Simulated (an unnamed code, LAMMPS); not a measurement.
## Sn in place of Ge at several sites of amorphous Ge (61 atoms)

At which site of amorphous Ge (61 atoms) does Sn in place of Ge cost least, and what about the site decides it?

Program: the unnamed code. Level of theory: Kohn-Sham DFT, revPBE, PAW (set soft_1), plane waves. Results are calculated unless marked as measured.

## Step 1: The structure

The cell holds 61 atoms: 61 Ge. Cell: a = 11.188 Å, b = 11.188 Å, c = 11.188 Å, α = 90.0°, β = 90.0°, γ = 90.0°. 61 atoms (61 Ge) placed at random at 5.25 g/cm³, melted at 3500 K for 10 ps at fixed volume with the Tersoff potential (Tersoff, Phys. Rev. B 39, 5566 (1989)). Quenched from 3500 K to 500 K at 3 K/ps and fixed volume, held 5 ps.

Limits known from the start: The quench rate of 3 K/ps far exceeds what a furnace or splat quench reaches, so expect more defects and frozen-in strain than in a real sample. The network of bonds at the start is that of the classical potential that made the cell, and needn't be the one that DFT or experiment would give. The Brillouin zone is sampled at Γ only, in a cell whose shortest periodic width is 11 Å.

## Step 2: Single point at the start

A single point comes first, to see the forces before anything moves.

The input, input.yaml:

```yaml
crystal:
  lattice:
    - [11.1875, 0.0, 0.0]
    - [0.0, 11.1875, 0.0]
    - [0.0, 0.0, 11.1875]
  atoms:
    - { symbol: Ge, position: [0.20699, 0.75095, 0.53111] }
    - { symbol: Ge, position: [0.72232, 0.04994, 0.43601] }
    - { symbol: Ge, position: [0.07626, 0.2107, 0.75104] }
    - { symbol: Ge, position: [0.70829, 0.29301, 0.72072] }
    - { symbol: Ge, position: [0.15203, 0.19666, 0.18113] }
    - { symbol: Ge, position: [0.58672, 0.36453, 0.33931] }
    - { symbol: Ge, position: [0.00256, 0.57002, 0.32419] }
    - { symbol: Ge, position: [0.12994, 0.01351, 0.84389] }
    - { symbol: Ge, position: [0.62448, 0.25977, 0.93811] }
    - { symbol: Ge, position: [0.35327, 0.68115, 0.688] }
    - { symbol: Ge, position: [0.73609, 0.37712, 0.51352] }
    - { symbol: Ge, position: [0.24863, 0.54804, 0.8228] }
    - { symbol: Ge, position: [0.05554, 0.66782, 0.83152] }
    - { symbol: Ge, position: [0.95362, 0.69018, 0.02867] }
    - { symbol: Ge, position: [0.27871, 0.87397, 0.15516] }
    - { symbol: Ge, position: [0.87014, 0.22514, 0.4377] }
    - { symbol: Ge, position: [0.44796, 0.82514, 0.81427] }
    - { symbol: Ge, position: [0.88542, 0.91328, 0.3568] }
    - { symbol: Ge, position: [0.78468, 0.9271, 0.77869] }
    - { symbol: Ge, position: [0.26834, 0.51491, 0.16306] }
    - { symbol: Ge, position: [0.48473, 0.67908, 0.40059] }
    - { symbol: Ge, position: [0.19404, 0.20338, 0.39659] }
    - { symbol: Ge, position: [0.67418, 0.47724, 0.18333] }
    - { symbol: Ge, position: [0.1758, 0.36713, 0.04584] }
    - { symbol: Ge, position: [0.12928, 0.68791, 0.18843] }
    - { symbol: Ge, position: [0.98236, 0.44397, 0.99509] }
    - { symbol: Ge, position: [0.62242, 0.78194, 0.08404] }
    - { symbol: Ge, position: [0.90946, 0.22009, 0.21853] }
    - { symbol: Ge, position: [0.66178, 0.742, 0.74067] }
    - { symbol: Ge, position: [0.91251, 0.33689, 0.80301] }
    - { symbol: Ge, position: [0.39224, 0.05725, 0.42088] }
    - { symbol: Ge, position: [0.38423, 0.57556, 0.9866] }
    - { symbol: Ge, position: [0.42312, 0.78341, 0.01554] }
    - { symbol: Ge, position: [0.04322, 0.92542, 0.52181] }
    - { symbol: Ge, position: [0.65737, 0.67681, 0.26587] }
    - { symbol: Ge, position: [0.93367, 0.89045, 0.12707] }
    - { symbol: Ge, position: [0.54869, 0.60469, 0.59976] }
    - { symbol: Ge, position: [0.72584, 0.64864, 0.92607] }
    - { symbol: Ge, position: [0.34106, 0.02476, 0.78796] }
    - { symbol: Ge, position: [0.45117, 0.11383, 0.62612] }
    - { symbol: Ge, position: [0.70375, 0.14094, 0.10846] }
    - { symbol: Ge, position: [0.75012, 0.94625, 0.01274] }
    - { symbol: Ge, position: [0.4144, 0.18719, 0.933] }
    - { symbol: Ge, position: [0.56148, 0.15013, 0.2869] }
    - { symbol: Ge, position: [0.25322, 0.39228, 0.49681] }
    - { symbol: Ge, position: [0.38479, 0.48571, 0.3461] }
    - { symbol: Ge, position: [0.04905, 0.14327, 0.53775] }
    - { symbol: Ge, position: [0.11056, 0.55216, 0.50933] }
    - { symbol: Ge, position: [0.36104, 0.1035, 0.14772] }
    - { symbol: Ge, position: [0.5477, 0.43581, 0.73337] }
    - { symbol: Ge, position: [0.1037, 0.00941, 0.06866] }
    - { symbol: Ge, position: [0.00153, 0.87037, 0.73306] }
    - { symbol: Ge, position: [0.37757, 0.32202, 0.66683] }
    - { symbol: Ge, position: [0.96876, 0.53075, 0.68886] }
    - { symbol: Ge, position: [0.25616, 0.32241, 0.84157] }
    - { symbol: Ge, position: [0.79066, 0.60254, 0.5783] }
    - { symbol: Ge, position: [0.82532, 0.70586, 0.38527] }
    - { symbol: Ge, position: [0.67565, 0.08942, 0.65159] }
    - { symbol: Ge, position: [0.34755, 0.84867, 0.36641] }
    - { symbol: Ge, position: [0.88478, 0.44063, 0.17891] }
    - { symbol: Ge, position: [0.57843, 0.48083, 0.96915] }
kpoints:
  mp_grid: { grid: [1, 1, 1] }
hamiltonian:
  xc: revpbe
  pseudopotentials: { kind: paw, paw: { folder: soft_1 } }
scf:
  occupations: { method: fermi_dirac, width: 0.05 }
output:
  forces: true
```

Launch:

```
$ dft run input.yaml --threads 4 --pin off --max-ram 8192MiB --backend cpu --events-out ev --progress --plain --runs-dir out
```

Numbers of over 12 decimals in the logs are rounded to 6 here.

Output:

```text
Engine: dft, aarch64-unknown-linux-gnu
Pseudopotentials: kind: paw
Pseudopotential: Ge, paw, valence charge 14, recommended cutoff 420 eV (normal), soft_1/Ge.paw
Functional definition: revPBE
  parameter kappa = 1.245
  parameter beta = 0.066725
  exchange = pbe_x(kappa = kappa, mu = beta*pi^2/3)
  correlation = pbe_c(beta = beta)
Crystal: 61 atoms, lattice volume = 1400.229 Å³
Basis set: ecut = 420 eV, 27369 PW (Γ), exchange–correlation on 150×150×150 points (8 copies of the dense FFT grid, shifted against one another)
Bands: 488, of which v1, the nominal top of the filled ones, is band 427 counted from 1 (426 counted from 0)
Symmetry: 1 space group operations
Space group: P1 (ITA 1), of the structure as read, at distance tolerance 1.1e-4 Å
k-points: 1
Non-local potential: Ge, projectors of the file, l = 0: 2, l = 1: 2, l = 2: 3, l = 3: 1
PAW form: soft (Blöchl's): semilocal exchange-correlation on the pseudo side does not see the compensation charge
PAW frozen core: Ge, regenerated for the run's functional, and the local potential with it (the file was generated under x = pbe(κ = 0.804, μ = 0.219515), c = pbe(β = 0.066725))
PAW one-centre angular grid: Ge, 590 points (default); XC on 64 Gauss nodes
Initial density: superposition of atomic densities (chi_scale 0.1, normalization cell)
Initial wavefunctions: pseudopotential atomic-orbital guess
Functional: x = revpbe(κ = 1.245, μ = 0.219515), c = pbe(β = 0.066725)
SCF iter   1: F=—  HF=-262225.728847 eV  |F-HF|=—  |Δ(HF+E_count)|=         —  Δρ=3.18e-2  dr2=1.52e1  ethr=3.10e-3  ⟨swp⟩=6.0  Hψ=1759  notcnv=0
preconditioner: auto → LDOS  [metal: Δε(μ)=0.061 eV  Ē_g=21.323 eV  σ=0.050 eV  W_gap=0.30  n_scr=388 (ndim 8)  ℏωp=29.0 eV  f_vac=0.031  D(μ)=19.48/eV (n_scr^D=80)  β→1.0]
SCF iter   2: F=—  HF=-262225.124269 eV  |F-HF|=—  |Δ(HF+E_count)|=   6.05e-1  Δρ=7.42e-3  dr2=2.27e0  ethr=1.78e-3  ⟨swp⟩=3.0  Hψ=655  notcnv=0  defer=44
SCF iter   3: F=—  HF=-262224.956782 eV  |F-HF|=—  |Δ(HF+E_count)|=   1.67e-1  Δρ=3.91e-3  dr2=7.21e-1  ethr=2.66e-4  ⟨swp⟩=3.0  Hψ=865  notcnv=0  defer=44
SCF iter   4: F=—  HF=-262224.818158 eV  |F-HF|=—  |Δ(HF+E_count)|=   1.39e-1  Δρ=1.40e-3  dr2=9.19e-2  ethr=8.44e-5  ⟨swp⟩=2.0  Hψ=887  notcnv=0  defer=44
SCF iter   5: F=—  HF=-262224.804086 eV  |F-HF|=—  |Δ(HF+E_count)|=   1.41e-2  Δρ=4.37e-4  dr2=8.61e-3  ethr=1.08e-5  ⟨swp⟩=2.0  Hψ=545  notcnv=0  defer=44
SCF iter   6: F=—  HF=-262224.803167 eV  |F-HF|=—  |Δ(HF+E_count)|=   9.18e-4  Δρ=1.15e-4  dr2=5.54e-4  ethr=1.01e-6  ⟨swp⟩=2.0  Hψ=872  notcnv=0  defer=44
SCF iter   7: F=—  HF=-262224.803215 eV  |F-HF|=—  |Δ(HF+E_count)|=   4.73e-5  Δρ=3.98e-5  dr2=5.70e-5  ethr=6.49e-8  ⟨swp⟩=2.0  Hψ=637  notcnv=0  defer=44
SCF iter   8: F=—  HF=-262224.802393 eV  |F-HF|=—  |Δ(HF+E_count)|=   8.22e-4  Δρ=1.55e-5  dr2=8.52e-6  ethr=6.68e-9  ⟨swp⟩=2.0  Hψ=784  notcnv=0  defer=44
SCF iter   9: F=—  HF=-262224.802394 eV  |F-HF|=—  |Δ(HF+E_count)|=   1.73e-6  Δρ=6.97e-6  dr2=1.77e-6  ethr=9.98e-10  ⟨swp⟩=2.0  Hψ=871  notcnv=0  defer=44
SCF iter  10: F=—  HF=-262224.802394 eV  |F-HF|=—  |Δ(HF+E_count)|=   1.97e-7  Δρ=2.60e-6  dr2=1.86e-7  ethr=2.07e-10  ⟨swp⟩=2.0  Hψ=875  notcnv=0  defer=44
SCF iter  11: F=-262224.802394 eV  HF=-262224.802394 eV  |F-HF|=1.10e-8  |Δ(HF+E_count)|=   4.21e-8  Δρ=1.01e-6  dr2=2.98e-8  ethr=1.17e-11  ⟨swp⟩=4.0  Hψ=1429  notcnv=0
SCF 1 converged in 11 iterations: F = -262224.802394 eV  dr2 = 2.98e-8
  greatest PAW one-centre occupation: 0.998 electrons in one spin orbital (limit 2), on the Ge atom at site 48 (counted from 0), in its partial waves of l = 2
SCF converged after 11 iterations
Free energy (F): -262224.802394 eV
Harris-Foulkes:  -262224.802394 eV  (|F-HF|=1.10e-8)
Internal energy: -262224.645730 eV  (E = F + TS)
E sigma→0 (E₀):  -262224.724062 eV
Entropy (-TS):   -0.156665 eV (-2.568 meV/atom)
Fermi energy:    8.159238 eV
--- Per-component energies (eV) ---
  E_band       = -9191.443419
  E_kinetic    = 5643.201385
  E_local      = -140259.330327  (includes V_loc(G=0)·N_el)
  E_nonlocal   = 13188.465380
  E_hartree    = 66882.508724
  E_xc         = -4374.213381
  E_vxc        = -3962.635005  (∫ρ·V_xc dr)
  E_paw        = -122969.024514  (= ΣΔE_a)
  E_vpaw       = -17566.148006  (= ΣTr[D̂ρ^β])
  E_aug_tail   = 0.000986  (compensation charges beyond the density's cutoff)
  E_ewald      = -80328.290683
  E_core_change = -7.963299  (= ΣΔE_core)
  E_smearing   = -0.156665  (= −TS)
  E_closure    = -0.000000  (closes the sum)
  Σ components = -262224.802394   (vs F -262224.802394, Δ=0.00e0)
--- Forces (eV/Å), atoms counted from 1 ---
  atom   1  Ge     0.27048444     1.02725683    -0.56406014
  atom   2  Ge    -0.07327374     0.41018192    -0.45538030
  atom   3  Ge     0.97811209    -0.71908224     0.10359151
  atom   4  Ge     1.24489067    -0.48822975     0.32584764
  atom   5  Ge    -0.58404181     0.02082346    -0.06936059
  atom   6  Ge    -0.83871944    -0.23112926     0.62112465
  atom   7  Ge    -1.05267341     0.25449170    -0.30742023
  atom   8  Ge    -0.29677979     0.60812497     0.02419017
  atom   9  Ge    -0.45455952     0.11934752    -0.28612684
  atom  10  Ge    -0.51148725    -0.08062360    -0.56463694
  atom  11  Ge     0.19390535     1.39781963    -0.10384943
  atom  12  Ge    -0.80539287     0.25008740    -0.37311602
  atom  13  Ge     0.01307556     0.64307499     0.23343321
  atom  14  Ge    -0.05906008    -0.81749013    -0.94856706
[...]
atom  60  Ge     0.10472612    -0.62785259     1.05816667
  atom  61  Ge     0.66093165    -0.44512372     0.26198081
  max |Σ_I F_I| component: 2.91e-5 eV/Å
```

The job ended after 25 s (4 threads of Arm Neoverse V1, shared host; peak memory 2 GiB; 93 s of CPU time).

In the SCF lines HF is the Harris–Foulkes energy and dr2 the Hartree energy of the density residual, in eV; the loop may stop once dr2 is under the threshold and the program's other checks hold. Hψ counts applications of the Hamiltonian.

The r.m.s. force at the start is 0.56 eV/Å.

## Step 3: Relaxation

With the cell held, the atoms are moved downhill towards a nearby minimum.

The input, input.yaml:

```yaml
crystal:
  lattice:
    - [11.1875, 0.0, 0.0]
    - [0.0, 11.1875, 0.0]
    - [0.0, 0.0, 11.1875]
  atoms:
    [... the 61 atom lines of step 2 ...]
kpoints:
  mp_grid: { grid: [1, 1, 1] }
hamiltonian:
  xc: revpbe
  pseudopotentials: { kind: paw, paw: { folder: soft_1 } }
scf:
  occupations: { method: fermi_dirac, width: 0.05 }
output:
  forces: true
relax:
  f_tol: 0.05
  max_steps: 120
```

Output:

```text
[...]
Crystal: 61 atoms, lattice volume = 1400.229 Å³
Basis set: ecut = 420 eV, 27369 PW (Γ), exchange–correlation on 150×150×150 points (8 copies of the dense FFT grid, shifted against one another)
Bands: 513, of which v1, the nominal top of the filled ones, is band 427 counted from 1 (426 counted from 0)
Symmetry: 1 space group operations
[...]
k-points: 1
[...]
SCF iter   1: F=—  HF=-262225.727860 eV  |F-HF|=—  |Δ(HF+E_count)|=         —  Δρ=3.18e-2  dr2=1.52e1  ethr=3.10e-3  ⟨swp⟩=6.0  Hψ=1833  notcnv=0
[...]
SCF iter   6: F=—  HF=-262224.802317 eV  |F-HF|=—  |Δ(HF+E_count)|=   1.81e-3  Δρ=1.16e-4  dr2=5.61e-4  ethr=1.02e-6  ⟨swp⟩=2.0  Hψ=941  notcnv=0  defer=69
SCF iter   7: F=-262224.802361 eV  HF=-262224.802383 eV  |F-HF|=2.23e-5  |Δ(HF+E_count)|=   6.67e-5  Δρ=3.99e-5  dr2=5.75e-5  ethr=7.32e-9  ⟨swp⟩=2.0  Hψ=1581  notcnv=0
SCF 1 converged in 7 iterations: F = -262224.802361 eV  dr2 = 5.75e-5
[...]
relax step   1: F+E_penalty+E_count = -262224.80236112 eV  Δ(F+E_penalty+E_count) = +0.000e0 eV  max|allowed force component| = 1.644e0 eV/Å  Δτ_max = 0.0000 Å  (7 SCF iters, dr2 threshold 6.25e-5 eV, accepted)
[...]
relax step   2: F+E_penalty+E_count = -262227.54471783 eV  Δ(F+E_penalty+E_count) = -2.742e0 eV  max|allowed force component| = 5.265e-1 eV/Å  Δτ_max = 0.1948 Å  (7 SCF iters, dr2 threshold 1.00e-4 eV, accepted)
[...]
relax step   3: F+E_penalty+E_count = -262228.09805081 eV  Δ(F+E_penalty+E_count) = -5.533e-1 eV  max|allowed force component| = 3.075e-1 eV/Å  Δτ_max = 0.2000 Å  (7 SCF iters, dr2 threshold 1.73e-5 eV, accepted)
relax step   4: F+E_penalty+E_count = -262228.30004707 eV  Δ(F+E_penalty+E_count) = -2.020e-1 eV  max|allowed force component| = 2.812e-1 eV/Å  Δτ_max = 0.1952 Å  (7 SCF iters, dr2 threshold 9.69e-6 eV, accepted)
relax step   5: F+E_penalty+E_count = -262228.42699586 eV  Δ(F+E_penalty+E_count) = -1.269e-1 eV  max|allowed force component| = 1.454e-1 eV/Å  Δτ_max = 0.2000 Å  (6 SCF iters, dr2 threshold 2.70e-5 eV, accepted)
relax step   6: F+E_penalty+E_count = -262228.45603539 eV  Δ(F+E_penalty+E_count) = -2.904e-2 eV  max|allowed force component| = 9.218e-2 eV/Å  Δτ_max = 0.0793 Å  (7 SCF iters, dr2 threshold 5.65e-6 eV, accepted)
relax step   7: F+E_penalty+E_count = -262228.46656513 eV  Δ(F+E_penalty+E_count) = -1.053e-2 eV  max|allowed force component| = 6.974e-2 eV/Å  Δτ_max = 0.0199 Å  (8 SCF iters, accepted)
relax step   8: F+E_penalty+E_count = -262228.47102002 eV  Δ(F+E_penalty+E_count) = -4.455e-3 eV  max|allowed force component| = 4.539e-2 eV/Å  Δτ_max = 0.0304 Å  (8 SCF iters, accepted)
relax step   9: F+E_penalty+E_count = -262228.47563935 eV  Δ(F+E_penalty+E_count) = -4.619e-3 eV  max|allowed force component| = 3.688e-2 eV/Å  Δτ_max = 0.0556 Å  (8 SCF iters, accepted)
[...]
relax step  10: F+E_penalty+E_count = -262228.47875833 eV  Δ(F+E_penalty+E_count) = -3.119e-3 eV  max|allowed force component| = 3.395e-2 eV/Å  Δτ_max = 0.0581 Å  (10 SCF iters, accepted)
SCF converged after 10 iterations
Free energy (F): -262228.478758 eV
[...]
Internal energy: -262228.451841 eV  (E = F + TS)
E sigma→0 (E₀):  -262228.465300 eV
Entropy (-TS):   -0.026917 eV (-0.441 meV/atom)
Fermi energy:    8.167719 eV
[...]
Σ components = -262228.478758   (vs F -262228.478758, Δ=0.00e0)
--- Forces (eV/Å), atoms counted from 1 ---
  atom   1  Ge     0.00140722    -0.00105588     0.01205640
  atom   2  Ge     0.00378813     0.00434804    -0.00085649
  atom   3  Ge     0.01240924     0.00185958     0.00698954
  atom   4  Ge     0.00025823     0.01423549    -0.01428674
[...]
atom  61  Ge     0.01300018     0.01909331    -0.00720218
  max |Σ_I F_I| component: 1.15e-5 eV/Å
--- Relaxed structure (10 steps of the walk, 10 accepted, 0 SCFs on fresh bases) ---
  F+E_penalty+E_count = -262228.47875833 eV   max|allowed force component| = 3.395e-2 eV/Å
  atoms:
    - { symbol: Ge, position: [0.194196, 0.754307, 0.525105] }
    - { symbol: Ge, position: [0.738991, 0.045744, 0.449866] }
    - { symbol: Ge, position: [0.078019, 0.218098, 0.755990] }
    - { symbol: Ge, position: [0.718269, 0.278660, 0.722921] }
[...]
- { symbol: Ge, position: [0.594811, 0.475599, 0.978726] }
```

Run time: 2.9 min. Hardware: 4 threads; peak memory 2 GiB; 11 min of CPU time.

The relaxation converged after 10 steps, 3.68 eV below its start, with a largest force component of 0.034 eV/Å.

[end of part 1 of 3]

[Logs are printed without paths, hosts, clocks, repeated set-up lines and the standing remarks that a program may print on its own settings, such as how far it seeks lower states.]

[Hosts, paths, dates, database ids (printed as entryN), source tags and the programs' standing remarks are cut or masked in the printed files.]
